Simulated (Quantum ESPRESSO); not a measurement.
# AlP: pressure against volume, fitted and tested on a withheld row

The database entry behind the starting cell differs from later determinations by our own check (0.1 to 0.3 % short, probably kX units), so it need not match the best structure at ambient conditions.

System: AlP, 1 Al and 1 P in the cell, space group F-43m. From the study “AlP (F-43m): a volume series of phonon spectra”.

Method: DFT PBE+D3(BJ), scalar-relativistic, plane waves, GBRV ultrasoft pseudopotentials (Quantum ESPRESSO 7.5). Settings shared by all rows: cutoff 40 Ry, 8×8×8 k-mesh, fixed occupations, SCF threshold 1.00e-12 Ry. The supercell is 9.6 Å across at its narrowest and was not tested against a larger one: only its own wavevectors are exact, and acoustic branches between them, with the entropy at low temperature, can be off.

Each row is one run; the cell is scaled evenly and the fractional positions agree within 0.0002.

The table, with one value held back (times on 4 MPI ranks of Arm Neoverse V2, shared host):

```
volume (Å³/atom)  pressure (GPa)   time
          19.626           2.870  2.4 s
          19.929               ?  2.4 s
          20.233           0.000  2.3 s
          20.536          -1.277  2.5 s
           20.84          -2.460  2.4 s
          21.244          -3.902  2.4 s
```

**Question.** Choose a law, fit it, and give the withheld pressure (volume = 19.929 Å³/atom).

**Law.** The bulk modulus is B = −dP/d ln V, and it changes with volume, so the pressure is fitted as a parabola in u = ln(V/20.536). In symbols, P = c0 + c1 u + c2 u², with pressure in GPa.

**Fit.** Least squares on 5 rows gives c0 = -1.27655, c1 = -83.4219 and c2 = 177.506.

```csv
volume (Å³/atom),u,computed,fit,computed − fit
19.626,-0.045324,2.870,2.8691,0.0009
20.233,-0.014865,0.000,0.0027,-0.0027
20.536,0,-1.277,-1.2766,-0.0004
20.84,0.014695,-2.460,-2.4641,0.0041
21.244,0.033895,-3.902,-3.9002,-0.0018
```

At V = 20.536, where u = 0, the slope gives B = −dP/d ln V = 83.4 GPa. The fit crosses zero pressure at u = -0.0148, V = 20.23 Å³/atom.

**Prediction.** At volume = 19.929 Å³/atom, u = -0.030003, so the law predicts 1.3862 GPa. The computed value is 1.380 GPa, 0.0062 below the prediction (0.4 % of it). The row lies between fitted rows, so this is an interpolation. The miss is 2.6 times the rms residual of the fit, 0.0024.

[Logs are printed without paths, hosts, clocks, repeated set-up lines and the standing remarks that a program may print on its own settings, such as how far it seeks lower states.]

[Hosts, paths, dates, database ids (printed as entryN), source tags and the programs' standing remarks are cut or masked in the printed files.]

[A step with changed settings may run another functional than the one named; its input shows which.]
